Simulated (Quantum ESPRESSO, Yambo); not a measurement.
An input for Quantum ESPRESSO 7.5 (Sr2TaGaO6 (I4/m)):

```
&control
  calculation = 'nscf'
  prefix = 'x'
  outdir = 'o'
  pseudo_dir = 'pseudo'
/
&system
  ibrav = 0
  nat = 10
  ntyp = 4
  ecutwfc = 104.0
  nbnd = 112
  force_symmorphic = .true.
/
&electrons
  conv_thr = 1e-9
  electron_maxstep = 80
  diago_full_acc = .true.
  diago_thr_init = 5e-6
/
ATOMIC_SPECIES
  Sr 87.62 Sr.upf
  Ta 180.95 Ta.upf
  Ga 69.723 Ga.upf
  O 15.999 O.upf
CELL_PARAMETERS angstrom
  -2.7876950000 2.7876950000 3.9474500000
  2.7876950000 -2.7876950000 3.9474500000
  2.7876950000 2.7876950000 -3.9474500000
ATOMIC_POSITIONS crystal
  Sr 0.7500000000 0.2500000000 0.5000000000
  Sr 0.2500000000 0.7500000000 0.5000000000
  Ta 0.5000000000 0.5000000000 0.0000000000
  Ga 0.0000000000 0.0000000000 0.0000000000
  O 0.2499000000 0.2499000000 0.0000000000
  O 0.7501000000 0.7501000000 0.0000000000
  O 0.2327000000 0.2671000000 0.4998000000
  O 0.2671000000 0.7673000000 0.0344000000
  O 0.7673000000 0.7329000000 0.5002000000
  O 0.7329000000 0.2327000000 0.9656000000
K_POINTS automatic
  4 4 4 0 0 0
```

```sh
OMP_NUM_THREADS=1 mpirun -n 8 pw.x -nk 4 -in pw.in > pw.out
```

Estimate wall time and host memory on 8 MPI ranks of Arm Neoverse V2, shared host.

It took 33 s; on shared hardware allow 17 s to 67 s. Peak host memory was 1.2 GiB.

[Paths, hosts, dates, memory and timing lines, banners, echoed tables and standing remarks are left out of the program output.]

[Logs are printed without paths, hosts, clocks, repeated set-up lines and the standing remarks that a program may print on its own settings, such as how far it seeks lower states.]

[Runs of the session that timed out or met a known fault of the program may be left out.]

[Hosts, paths, dates, database ids (printed as entryN), source tags and the programs' standing remarks are cut or masked in the printed files.]
